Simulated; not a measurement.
# V_O-V_Y (−2) in a 36-atom cell of YOF (R-3m), part 2 of 2

One charge state (−2) of a complex in YOF (R-3m), run in a cell of 36 host atoms with 1 O and 1 Y taken out.

Plane-wave PAW DFT, PBEsol; relaxation and single points of a defect supercell at fixed charge in a uniform background.

So far: Set-up; Relaxing the atoms, PBEsol.

## (3) Single point on the relaxed structure

Level of this step: plane-wave PAW DFT, PBEsol; single point of a charged defect supercell on the structure relaxed with PBEsol.

Defect states can disperse in a cell of this size, so the energy is taken again at a 2×2×2 shifted mesh, on the relaxed structure. This run also reports how far each state near the gap is spread, and the spin density at the nuclei.

The sampling is now a 2×2×2 shifted mesh.

qm2_M1.point/input.yaml

```yaml
crystal:
  checkpoint: "../qm2_M1.relax.run"
  host: checkpoint
total_charge: -2
basis:
  ecutwfc: 420
  xc_grid: 2
hamiltonian:
  xc: pbesol
kpoints:
  mp_grid: { grid: [2, 2, 2], shift: [0.5, 0.5, 0.5] }
magnetization:
  spin_polarized: true
  initial_magnetization: 1
  spin_locking: { lock_magnetization: hard }
scf:
  occupations: { method: fermi_dirac, width: 0.01 }
  max_iter: 80
output:
  forces: true
  eigenvalues: true
  charged_corrections:
    epsilon: [3.57, 3.57, 3.31]
    static_epsilon: [13.25, 13.25, 12.58]
    defect_position: [0.280101, 0.520067, 0.819394]
  eigenstates: { localisation: true }
  populations: true
  efg: {}
checkpoint:
  read: "../qm2_M1.relax.run"
  write: "../qm2_M1.point.run"
  compress: false
  write_wavefunctions: false
  write_every: 100000
```

The run is started by

```console
$ dft run input.yaml --threads 2 --pin off --max-ram 3768MiB --backend cpu --events-out ev --progress --plain --runs-dir out
```

Numbers of over 12 decimals in the logs are rounded to 6 here.

Output:

```text
[...]
crystal.checkpoint: the structure is that of <dir>, a `relax` run, at its step 7: its result, under pbesol at a charge of -2 e; 34 atoms read, 0 with a starting moment; crystal.structure_sha256 for this input is
Y: output.efg is read without spin–orbit coupling, which moves field gradients at and beside such atoms by some per cent and up to a factor of two; PAW files take it under magnetization.noncollinear and magnetization.spin_orbit
[...]
Crystal: 34 atoms, lattice volume = 464.305 Å³
Basis set: ecut = 420 eV, 9063 PW (Γ), exchange–correlation on 108×160×90 points (8 copies of the dense FFT grid, shifted against one another)
Bands: 171, of which v1, the nominal top of the filled ones, is band 137 counted from 1 (136 counted from 0)
Symmetry: 1 space group operations
[...]
k-points: 4 of 8 (time reversal used)
[...]
Stability of the state it starts from, as read at its close in the collinear treatment: not read negative (Ritz values of 1 − χ₀K, real part plus size of imaginary part, from 1.1 to 1.5, by its mixing steps under no symmetry); [...]
Starting moments: Σ|m| = 1 μB on 34 of 34 sites; this step starts from the density that it was given
[...]
iter 1 solved again at ethr=8.79e-6 eV; its pass at ethr=3.10e-3 eV (dr2=2.40e-2 eV) is discarded
[...]
SCF iter   9: F=-57568.478590 eV  HF=-57568.478590 eV  |F-HF|=2.78e-9  |Δ(HF+E_count)|=   8.05e-8  Δρ=8.63e-7 (↑7.97e-7 ↓8.63e-7)  dr2=1.13e-8  dr2_m=1.24e-10  M=1.000 μB ∫|m|=1.022 μB  ethr=1.93e-11  ⟨swp⟩=4.0  Hψ=3445  notcnv=0
SCF 1 converged in 9 iterations: F = -57568.478590 eV  dr2 = 1.13e-8
[...]
SCF converged after 9 iterations
[...]
Magnetization: 1.0000 μB (137.0000 up, 136.0000 down)
Absolute magnetization: 1.0234 μB (∫|ρ↑−ρ↓|, with the PAW one-centre terms)
[...]
Per-site moments (μB) at R_I (Å): [(0.00059251, 0.898715), (0.044646, 0.905899), (-0.000527522, 0.923105), [... 31 left out ...]
Free energy (F): -57568.478590 eV
[...]
Internal energy: -57568.478590 eV  (E = F + TS)
E sigma→0 (E₀):  -57568.478590 eV
Fermi energy:    11.373169 (↑ 11.529903, ↓ 9.728481) eV
[...]
--- Forces (eV/Å), atoms counted from 1 ---
  atom   1  Y     -0.12870762    -0.03882024     0.05544073
  atom   2  Y     -0.04126436    -0.09193294     0.01612083
  [... 4 atoms left out ...]
  atom   7  Y     -0.10756212    -0.03393803    -0.12687640
  atom   8  O      0.12955414     0.06227740    -0.01992168
  atom   9  F     -0.03132213    -0.03296405    -0.04324436
  atom  10  F      0.09545040    -0.03635415     0.01635317
  [... 2 atoms left out ...]
  atom  13  O     -0.01020143     0.05330081    -0.08956193
  [... 2 atoms left out ...]
  atom  16  F     -0.01514215     0.05861781    -0.02969714
  [... 7 atoms left out ...]
  atom  24  Y      0.09844823     0.13934050     0.00937847
  atom  25  O     -0.04807310    -0.04694404     0.02680760
  [... 2 atoms left out ...]
  atom  28  F     -0.05266641    -0.01628691     0.03938822
  [... 6 atoms left out ...]
  max |Σ_I F_I| component: 2.34e-5 eV/Å
--- PAW observables at the nuclei: V_zz in 10²¹ V/m², potentials from the cell's mean, atoms counted from 1 ---
  [... 2 lines on atoms farther from the defect left out ...]
  atom   2  Y  V_zz =    +8.462240   η = 0.2938   by run symmetry: allowed
            electrostatic potential = -5715.085436 V   contact ρ = 443148.533808 e/Å³   contact ρ_s (e/Å³): all electrons +1.956055, valence +1.961064
  [... 8 lines on atoms farther from the defect left out ...]
  atom   7  Y  V_zz =   +10.837076   η = 0.7242   by run symmetry: allowed
[...]
atom   8  O  V_zz =    -0.691435   η = 0.8783   by run symmetry: allowed
[...]
atom   9  F  V_zz =    -1.368690   η = 0.6883   by run symmetry: allowed
[...]
atom  10  F  V_zz =    +1.534768   η = 0.4374   by run symmetry: allowed
[...]
atom  13  O  V_zz =    +0.584292   η = 0.5156   by run symmetry: allowed
[...]
atom  16  F  V_zz =    -3.261927   η = 0.2173   by run symmetry: allowed
[...]
atom  24  Y  V_zz =    +9.896900   η = 0.8891   by run symmetry: allowed
[...]
atom  25  O  V_zz =    -0.287381   η = 0.3656   by run symmetry: allowed
[...]
atom  28  F  V_zz =    -3.419653   η = 0.3219   by run symmetry: allowed
[...]
F Makov-Payne    = n/a  (the rows are of the electrons' constant alone; dft place-levels tells what screens the charge)
[...]
--- Band table (eV; the first three rows and the last of 8) ---
[...]
[... further k-points left out ...]
--- Löwdin populations: 34 sites ---
  site symbol       q [e]    m [muB]
     0      Y      9.9001     0.0057
     1      Y      9.9792     0.2729
  [... 4 atoms left out ...]
     6      Y     10.0295     0.2891
     7      O      6.6600     0.0017
     8      F      7.4441     0.0010
     9      F      7.4608     0.0205
  [... 2 atoms left out ...]
    12      O      6.6397     0.0004
  [... 2 atoms left out ...]
    15      F      7.4767     0.0037
  [... 7 atoms left out ...]
    23      Y      9.9753     0.2355
    24      O      6.6505    -0.0020
  [... 2 atoms left out ...]
    27      F      7.4689     0.0026
  [... 6 atoms left out ...]
  spilling = 0.003461 (of n_electrons = 273.000000)
```

Wall time 1.9 min (2 threads of Arm Neoverse V1, shared host); peak memory 1.4 GiB.

Under PBEsol at a 2×2×2 shifted mesh the largest force component on this structure is 0.19 eV/Å, so it isn't at rest in these settings.

States next to the filling edge at the first k-point, on the run's own zero (eigenstates.tsv). The participation number counts the atoms that a state is spread over, of 34; bands count from 0.

| spin | band | energy (eV) | occupation | participation | largest share on | share |
| --- | --- | --- | --- | --- | --- | --- |
| down | 130 | 6.896 | 1.00 | 9.5 | O25 | 0.22 |
| down | 131 | 6.975 | 1.00 | 10.8 | O13 | 0.19 |
| down | 132 | 7.033 | 1.00 | 10.6 | O13 | 0.18 |
| down | 133 | 7.059 | 1.00 | 7.3 | O13 | 0.30 |
| down | 134 | 7.381 | 1.00 | 6.3 | O25 | 0.30 |
| down | 135 | 7.486 | 1.00 | 4.3 | O8 | 0.38 |
| down | 136 | 11.946 | 0.00 | 10.3 | Y7 | 0.18 |
| down | 137 | 12.348 | 0.00 | 25.3 | Y2 | 0.07 |
| down | 138 | 12.732 | 0.00 | 22.9 | Y2 | 0.09 |
| down | 139 | 12.835 | 0.00 | 21.0 | Y2 | 0.11 |
| down | 140 | 12.881 | 0.00 | 23.6 | Y7 | 0.10 |
| up | 131 | 6.971 | 1.00 | 11.0 | O13 | 0.18 |
| up | 132 | 7.027 | 1.00 | 10.5 | O13 | 0.19 |
| up | 133 | 7.054 | 1.00 | 7.2 | O13 | 0.31 |
| up | 134 | 7.378 | 1.00 | 6.2 | O25 | 0.31 |
| up | 135 | 7.473 | 1.00 | 4.5 | O8 | 0.36 |
| up | 136 | 10.750 | 1.00 | 8.4 | Y7 | 0.20 |
| up | 137 | 12.270 | 0.00 | 24.3 | Y2 | 0.09 |
| up | 138 | 12.611 | 0.00 | 19.6 | Y2 | 0.13 |
| up | 139 | 12.731 | 0.00 | 19.9 | Y2 | 0.12 |
| up | 140 | 12.788 | 0.00 | 22.6 | Y24 | 0.11 |
| up | 141 | 13.017 | 0.00 | 21.0 | Y17 | 0.11 |

Under PBEsol at the first k-point of a 2×2×2 shifted mesh, the highest filled state is spin up, spread over 8 of 34 atoms, and the lowest empty one, 1.20 eV above it, is spin down, spread over 10 of 34 atoms.

Löwdin populations of the atoms near the centre, and their excess over far atoms of the same element, which can also hold differences between inequivalent host sites (the log counts sites from 0):

| atom | distance from the centre (Å) | electrons | excess |
| --- | --- | --- | --- |
| O8 | 2.39 | 6.660 | -0.017 |
| F16 | 2.40 | 7.477 | 0.020 |
| F28 | 2.52 | 7.469 | 0.012 |
| Y7 | 2.79 | 10.029 | 0.123 |
| Y2 | 2.98 | 9.979 | 0.073 |
| Y24 | 3.03 | 9.975 | 0.069 |
| O25 | 3.07 | 6.651 | -0.026 |
| F9 | 3.08 | 7.444 | -0.013 |

The largest moments in the atoms' spheres: Y2 0.04, Y7 0.04, Y24 0.03, F10 0.02, O4 0.01, O26 0.01 μB.

Isotropic hyperfine couplings from the contact spin densities (Fermi contact term with core polarisation, no dipolar part), the largest:

```csv
atom,isotope,distance from the centre (Å),contact spin density (e/Å³),A (MHz)
F10,19F,3.29,0.530,330.4
F22,19F,5.18,0.137,85.2
F16,19F,2.40,0.126,78.6
F34,19F,3.66,0.108,67.2
Y2,89Y,2.98,1.96,-63.7
Y7,89Y,2.79,1.96,-63.7
F28,19F,2.52,0.0994,62.0
Y24,89Y,3.03,1.62,-52.8
O4,17O,3.39,0.202,-18.1
F15,19F,5.58,0.0263,16.4
```

## (4) Summary of results

| Property | Result |
| --- | --- |
| charge | −2 |
| total moment | 1.00 μB, locked in the input |
| energy gained in the first finished relaxation of this state as set up | 3.07 eV, from the randomly displaced start |
| largest displacement from the ideal sites | 0.27 Å |
| atoms nearest to the centre | O 2.39, F 2.40, F 2.52, Y 2.79, Y 2.98, Y 3.03, O 3.07, F 3.08 Å |
| highest filled state at the first k-point | spin up, spread over 8 of 34 atoms |
| lowest empty state at the first k-point | 1.20 eV above it, spin down, spread over 10 of 34 atoms |

What this shows: At charge −2 the cell relaxes by 3.07 eV from its start (a figure that depends in part on that start) in its first finished relaxation; after the last one (PBEsol) atoms stand up to 0.27 Å from the ideal sites; at the first k-point the highest filled state is spread over 8 of 34 atoms and the lowest empty one lies 1.20 eV above it. The energy fell by 3.071 eV from the randomly displaced start; against the sites as typed, F28 ends farthest off, by 0.27 Å, once the mean shift is taken out. What this leaves open: the images are only 6.6 Å apart; PBEsol makes the gap too small and tends to spread out bound carriers; force components of up to 0.19 eV/Å remain in a run at the final settings.

[Logs are printed without paths, hosts, clocks, repeated set-up lines and the standing remarks that a program may print on its own settings, such as how far it seeks lower states.]

[Hosts, paths, dates, database ids (printed as entryN), source tags and the programs' standing remarks are cut or masked in the printed files.]

[A defect's name tells the site on which it was built; relaxed atoms can leave that site.]

[For some hosts the program warned that the k-mesh of the response run may be too coarse for force constants and the static dielectric constant; such warnings are not shown here.]
